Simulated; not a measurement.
# The substitutional impurity I_O in Al2O3 (R-3c) at charge −1, part 2 of 2

How does the lattice of Al2O3 (R-3c) respond to I_O at charge −1, and which states lie at the filling edge? The model is a cell of 80 host atoms with 1 O taken out and 1 I put in.

Plane-wave PAW DFT, PBEsol; relaxation and single points of a defect supercell at fixed charge in a uniform background.

So far: The structure; Relaxation, PBEsol.

## (3) Single point

Level of this step: plane-wave PAW DFT, PBEsol; single point of a charged defect supercell on the structure relaxed with PBEsol; PAW set soft_1.

Defect states can disperse in a cell of this size, so the energy is taken again at a 2×2×2 shifted mesh, on the relaxed structure. This run also reports how far each state near the gap is spread.

The sampling is now a 2×2×2 shifted mesh.

Contents of qm1.point/input.yaml:

```yaml
crystal:
  checkpoint: "../qm1.relax.run"
  host: checkpoint
total_charge: -1
basis:
  ecutwfc: 420
  xc_grid: 2
hamiltonian:
  xc: pbesol
  pseudopotentials: { kind: paw, paw: { folder: soft_1 }, xc_functional: pbe }
kpoints:
  mp_grid: { grid: [2, 2, 2], shift: [0.5, 0.5, 0.5] }
scf:
  occupations: { method: fermi_dirac, width: 0.01 }
  max_iter: 100
output:
  forces: true
  eigenvalues: true
  charged_corrections:
    epsilon: [3.29, 3.29, 3.26]
    static_epsilon: [9.66, 9.66, 11.75]
    defect_position: [0.625, 0.277916, 0.472084]
  eigenstates: { localisation: true }
  populations: true
  band_densities: [{ bands: [v1, v1] }, { bands: [c1, c1] }]
  write_density: true
  write_potential: true
  volumetric_format: npy
checkpoint:
  read: "../qm1.relax.run"
  write: "../qm1.point.run"
  compress: false
  write_wavefunctions: false
  write_every: 100000
```

Started as:

```bash
dft run input.yaml --threads 4 --pin off --max-ram 7536MiB --backend cpu --events-out ev --progress --plain --runs-dir out
```

Numbers of over 12 decimals in the logs are rounded to 6 here.

The log of the run:

```text
[...]
crystal.checkpoint: the structure is that of <dir>, a `relax` run, at its step 6: its result, under pbesol at a charge of -1 e; 80 atoms read, 0 with a starting moment; crystal.structure_sha256 for this input is
[...]
Crystal: 80 atoms, lattice volume = 684.717 Å³
Basis set: ecut = 420 eV, 13355 PW (Γ), exchange–correlation on 144×144×144 points (8 copies of the dense FFT grid, shifted against one another)
Bands: 278, of which v1, the nominal top of the filled ones, is band 198 counted from 1 (197 counted from 0)
Symmetry: 1 space group operations
[...]
k-points: 4 of 8 (time reversal used)
[...]
Stability of the state it starts from, as read at its close in the unpolarized treatment: not read negative (Ritz values of 1 − χ₀K, real part plus size of imaginary part, from 1.1 to 1.1, by its mixing steps under no symmetry)
[...]
iter 1 solved again at ethr=6.40e-7 eV; its pass at ethr=3.10e-3 eV (dr2=2.53e-3 eV) is discarded
[...]
SCF iter   6: F=-50673.173998 eV  HF=-50673.173998 eV  |F-HF|=1.17e-8  |Δ(HF+E_count)|=   8.10e-8  Δρ=3.18e-6  dr2=5.04e-8  ethr=2.53e-11  ⟨swp⟩=22.2  Hψ=9629  notcnv=0
SCF 1 converged in 6 iterations: F = -50673.173998 eV  dr2 = 5.04e-8
[...]
SCF converged after 6 iterations
Free energy (F): -50673.173998 eV
[...]
Internal energy: -50673.173998 eV  (E = F + TS)
E sigma→0 (E₀):  -50673.173998 eV
Entropy (-TS):   -0.000000 eV (-0.000 meV/atom)
Fermi energy:    15.375177 eV
[...]
--- Forces (eV/Å), atoms counted from 1 ---
  atom   1  Al     0.00678598    -0.00874779     0.02540597
  atom   2  Al     0.01213475     0.00186386    -0.01963657
  [... 13 atoms left out ...]
  atom  16  O      0.01980245    -0.02501250     0.01019725
  [... 1 atom left out ...]
  atom  18  O     -0.04874877     0.01693981     0.01220481
  [... 22 atoms left out ...]
  atom  41  Al    -0.00886203    -0.00576411     0.01879363
  [... 7 atoms left out ...]
  atom  49  I      0.00437362    -0.01103744     0.00005371
  [... 3 atoms left out ...]
  atom  53  Al    -0.01199623     0.02315032    -0.01202399
  atom  54  Al    -0.01415066     0.02326411     0.01442480
  [... 2 atoms left out ...]
  atom  57  O     -0.04346313    -0.05381963     0.01386613
  atom  58  O      0.01113778     0.05076447    -0.01138625
  [... 21 atoms left out ...]
  atom  80  O      0.01164790    -0.03254147    -0.00997568
  max |Σ_I F_I| component: 1.35e-5 eV/Å
[...]
F Makov-Payne    = n/a  (the rows are of the electrons' constant alone; dft place-levels tells what screens the charge)
[...]
--- Band table (eV) ---
[...]
[... further k-points left out ...]
--- Löwdin populations: 80 sites ---
  site symbol       q [e]
     0     Al      1.7719
     1     Al      1.9478
  [... 13 atoms left out ...]
    15      O      6.7913
  [... 1 atom left out ...]
    17      O      6.7948
  [... 22 atoms left out ...]
    40     Al      1.9479
  [... 7 atoms left out ...]
    48      I     16.3502
  [... 3 atoms left out ...]
    52     Al      1.9166
    53     Al      1.9167
  [... 2 atoms left out ...]
    56      O      6.7848
    57      O      6.7945
  [... 21 atoms left out ...]
    79      O      6.7913
  spilling = 0.008067 (of n_electrons = 396.000000)
--- Band densities, each state counted as filled ---
  window                                       electrons  max residual (eV)  cut levels
  bands: [v1, v1]                               2.000000             1.3e-9           0
  bands: [c1, c1]                               2.000000             3.5e-4           0
```

It took 66 s on 4 threads of Arm Neoverse V1, shared host; peak memory 3.6 GiB; 4.2 min of CPU time.

In the SCF lines HF is the Harris–Foulkes energy and dr2 the Hartree energy of the density residual, in eV; the loop may stop once dr2 is under the threshold and the program's other checks hold. Hψ counts applications of the Hamiltonian.

Under PBEsol at a 2×2×2 shifted mesh the largest force component on this structure is 0.07 eV/Å.

States next to the filling edge at the first k-point, on the run's own zero (eigenstates.tsv). The participation number counts the atoms that a state is spread over, of 80; bands count from 0.

| spin | band | energy (eV) | occupation | participation | largest share on | share |
| --- | --- | --- | --- | --- | --- | --- |
| both | 192 | 7.903 | 2.00 | 38.0 | O66 | 0.06 |
| both | 193 | 7.947 | 2.00 | 32.7 | O80 | 0.09 |
| both | 194 | 8.595 | 2.00 | 11.0 | I49 | 0.24 |
| both | 195 | 8.999 | 2.00 | 8.9 | I49 | 0.28 |
| both | 196 | 9.158 | 2.00 | 6.1 | I49 | 0.36 |
| both | 197 | 14.336 | 2.00 | 77.5 | Al53 | 0.02 |
| both | 198 | 15.517 | 0.00 | 17.1 | I49 | 0.14 |
| both | 199 | 15.790 | 0.00 | 56.2 | Al53 | 0.05 |
| both | 200 | 15.910 | 0.00 | 13.9 | I49 | 0.17 |
| both | 201 | 16.407 | 0.00 | 29.0 | I49 | 0.12 |
| both | 202 | 16.474 | 0.00 | 29.2 | I49 | 0.12 |

Under PBEsol at the first k-point of a 2×2×2 shifted mesh, the highest filled state is spread over 77 of 80 atoms, and the lowest empty one, 1.18 eV above it, is spread over 17 of 80 atoms.

Löwdin populations of the atoms near the centre, and their excess over far atoms of the same element, which can also hold differences between inequivalent host sites (the log counts sites from 0):

| atom | distance from the centre (Å) | electrons | excess |
| --- | --- | --- | --- |
| I49 | 0.20 | 16.350 | - |
| Al54 | 2.25 | 1.917 | 0.145 |
| Al53 | 2.25 | 1.917 | 0.145 |
| Al2 | 2.40 | 1.948 | 0.176 |
| Al41 | 2.40 | 1.948 | 0.176 |
| O16 | 2.58 | 6.791 | 0.007 |
| O80 | 2.58 | 6.791 | 0.007 |
| O18 | 2.73 | 6.795 | 0.011 |

Smooth density of the highest filled band in the ac plane at fractional y = 0.278, through the centre, with atoms of Al and O and I within 0.45 Å of it.

Ten steps, logarithmic in the rise over the least value, from '0' (-0.06 × 1e-2 Å⁻³) to '9' (3.54 × 1e-2 Å⁻³), each cell a mean:
```
53799635435643434898544345534
54478744554333443588634543334
45434435555543344334334445444
34444455555554333444455544554
33345556665565433356666654554
33334556666555433346666665554
43334555555555433335676665544
44434555555444433335666655444
44444554444433323334565544444
33344443333333223344443333344
33443443354322244554432465333
34786333356422245445432367533
33799633335432235304532235533
44478733444332224433543344444
44434433445543322344444455555
44444445544554332223333445555
33334556654455333333333444455
43433556665555433445544444455
64433455665555444456655555566
76544455555554455556665555666
66665554445555445566664445566
54455554333455433456653333555
43544554344345434444553575455
44897344356534435885443477545
```
Columns run along a (10.3 Å), rows up along c (10.3 Å). Atoms in or near the plane, at fractional coordinates: Al at (0.32, 0.32), O at (0.13, 0.48), Al at (0.33, 0.82), O at (0.36, 0.53), O at (0.13, 0.97), O at (0.87, 0.03), I at (0.63, 0.45), Al at (0.82, 0.83), O at (0.89, 0.53), O at (0.63, 0.98).

Smooth density of the lowest empty band in the ac plane at fractional y = 0.278, through the centre, with atoms of Al and O and I within 0.45 Å of it.

Values in Å⁻³, 13 rows by 16 columns, each cell a mean:
```
 0.000  0.002  0.005  0.000  0.001  0.001  0.001  0.000  0.001  0.003  0.010  0.001  0.001  0.001  0.001  0.000
 0.001  0.000  0.000  0.000  0.001  0.001  0.001  0.001  0.001  0.001  0.001  0.001  0.001  0.001  0.001  0.001
 0.000  0.000  0.001  0.001  0.001  0.001  0.002  0.002  0.003  0.004  0.002  0.002  0.003  0.002  0.001  0.001
 0.000  0.000  0.000  0.001  0.001  0.001  0.001  0.001  0.004  0.006  0.002  0.002  0.002  0.002  0.001  0.000
 0.000  0.000  0.001  0.001  0.000  0.000  0.003  0.004  0.006  0.041  0.043  0.011  0.001  0.001  0.000  0.000
 0.000  0.001  0.001  0.004  0.006  0.002  0.002  0.012  0.014  0.019  0.071  0.044  0.003  0.002  0.001  0.001
 0.002  0.004  0.005  0.002  0.009  0.014  0.002  0.002  0.009  0.008 -0.003  0.016  0.002  0.002  0.009  0.007
 0.002  0.001  0.002  0.001  0.002  0.002  0.001  0.003  0.005  0.018  0.032  0.012  0.014  0.018  0.006  0.003
 0.000  0.000  0.000  0.001  0.001  0.000  0.001  0.001  0.002  0.013  0.035  0.023  0.007  0.016  0.009  0.003
 0.001  0.000  0.001  0.001  0.001  0.001  0.002  0.002  0.001  0.002  0.015  0.024  0.009  0.002  0.002  0.002
 0.001  0.001  0.001  0.002  0.001  0.001  0.002  0.003  0.005  0.004  0.009  0.015  0.009  0.003  0.001  0.002
 0.001  0.001  0.001  0.001  0.001  0.001  0.001  0.001  0.002  0.004  0.007  0.007  0.002  0.001  0.001  0.001
 0.000  0.002  0.001  0.000  0.000  0.002  0.001  0.001  0.000  0.008  0.006  0.002  0.001  0.006  0.001  0.000
```
Columns run along a (10.3 Å), rows up along c (10.3 Å). Atoms in or near the plane, at fractional coordinates: Al at (0.32, 0.32), O at (0.13, 0.48), Al at (0.33, 0.82), O at (0.36, 0.53), O at (0.13, 0.97), O at (0.87, 0.03), I at (0.63, 0.45), Al at (0.82, 0.83), O at (0.89, 0.53), O at (0.63, 0.98).

Valence density in the ac plane at fractional y = 0.278, through the centre, with atoms of Al and O and I within 0.45 Å of it. It is the smooth field of the valence electrons, not physical close to the nuclei.

Values in units of 1e0 e/Å³, 13 rows by 16 columns, each cell a mean:
```
0.3 2.7 5.4 1.3 0.3 0.9 1.5 0.5 0.3 2.7 5.2 1.3 0.3 0.9 1.3 0.4
0.2 0.2 0.7 0.7 0.2 0.1 0.3 0.3 0.2 0.2 0.7 0.7 0.2 0.1 0.2 0.2
0.6 0.4 0.1 0.1 0.1 0.1 0.2 0.3 0.6 0.6 0.2 0.1 0.1 0.1 0.2 0.3
0.5 0.8 0.3 0.1 0.1 0.1 0.2 0.2 0.4 0.8 0.4 0.1 0.1 0.1 0.2 0.2
0.1 0.2 0.2 0.2 0.2 0.1 0.1 0.1 0.2 0.3 0.3 0.2 0.2 0.1 0.1 0.1
0.4 1.0 0.5 0.2 0.8 1.3 0.4 0.2 0.5 1.0 0.6 0.3 0.5 1.3 0.7 0.2
0.6 4.2 4.5 0.7 0.6 2.4 1.6 0.3 0.8 6.7 7.3 1.1 0.4 1.7 2.3 0.6
0.2 0.9 2.7 1.2 0.3 0.4 0.6 0.3 0.3 2.2 7.5 3.1 0.5 0.3 0.6 0.4
0.3 0.2 0.2 0.2 0.2 0.1 0.2 0.2 0.2 0.2 0.5 0.6 0.5 0.2 0.1 0.2
0.5 0.9 0.4 0.1 0.1 0.1 0.2 0.3 0.5 0.5 0.2 0.1 0.1 0.2 0.2 0.2
0.2 0.5 0.6 0.2 0.1 0.1 0.1 0.2 0.2 0.4 0.3 0.1 0.1 0.1 0.1 0.2
0.2 0.3 0.2 0.2 0.3 0.4 0.2 0.1 0.2 0.3 0.2 0.2 0.5 0.5 0.2 0.1
0.6 2.7 1.8 0.3 0.5 2.0 1.4 0.3 0.7 2.9 1.9 0.3 0.7 2.6 1.5 0.3
```
Columns run along a (10.3 Å), rows up along c (10.3 Å). Atoms in or near the plane, at fractional coordinates: Al at (0.32, 0.32), O at (0.13, 0.48), Al at (0.33, 0.82), O at (0.36, 0.53), O at (0.13, 0.97), O at (0.87, 0.03), I at (0.63, 0.45), Al at (0.82, 0.83), O at (0.89, 0.53), O at (0.63, 0.98).

From the caveats of place-levels on the PBEsol run of this state at a 2×2×2 shifted mesh, each cut to its opening words:

- charge −1: it parts from the run at its places by a charge that spreads by about 3.8 Å along one vector (1.4 Å or more is wide), by its potential at epsilon [3.29, 3.29, [...]
- charge −1: a band-filling correction moves a carrier to the host's band edge, which changes its energy by -1.769 eV
- charge −1: its displacements don't fall off away from the defect: farther atoms stand 0.024 Å off the host's places

## (4) Outcome

```json
{"charge": "−1", "total moment": "none, the run has no spin polarisation", "energy gained in the first finished relaxation of this state as set up": "16.66 eV, from the randomly displaced start", "largest displacement from the ideal sites": "0.55 Å", "neighbours of I49": "Al 2.30, Al 2.30, Al 2.40, Al 2.40, O 2.73, O 2.73, O 2.76, O 2.76, O 2.78, O 2.78 Å", "move of I49 off its site": "0.21 Å", "highest filled state at the first k-point": "spread over 77 of 80 atoms", "lowest empty state at the first k-point": "1.18 eV above it, spread over 17 of 80 atoms"}
```

In words: At charge −1 the cell relaxes by 16.66 eV from its start (a figure that depends in part on that start) in its first finished relaxation; after the last one (PBEsol) atoms stand up to 0.55 Å from the ideal sites; at the first k-point the highest filled state is spread over 77 of 80 atoms and the lowest empty one lies 1.18 eV above it. place-levels (PBEsol) holds charge −1 at 0 μB, and puts (0/−1) at 6.07 eV (with band filling) above the valence top, with a gap of 6.04 eV. The energy fell by 16.659 eV from the randomly displaced start; against the sites as typed, Al2 ends farthest off, by 0.55 Å, once the mean shift is taken out. Against a neutral run at the same places, place-levels reads the difference in charge as wide (3.81 Å where it is widest against the cell, wide from 1.36 Å); the carrier so read can be that of either run. Under PBEsol at a 2×2×2 shifted mesh, the place-levels run that reads this state adds a band-filling term of -1.77 eV, which it does where it finds carriers beyond a band edge of the host. Keep in mind: PBEsol makes the gap too small and tends to spread out bound carriers; spin–orbit coupling, which can matter with heavy atoms, is left out.

[Logs are printed without paths, hosts, clocks, repeated set-up lines and the standing remarks that a program may print on its own settings, such as how far it seeks lower states.]

[Hosts, paths, dates, database ids (printed as entryN), source tags and the programs' standing remarks are cut or masked in the printed files.]

[A defect's name tells the site on which it was built; relaxed atoms can leave that site.]

[For some hosts the program warned that the k-mesh of the response run may be too coarse for force constants and the static dielectric constant; such warnings are not shown here.]
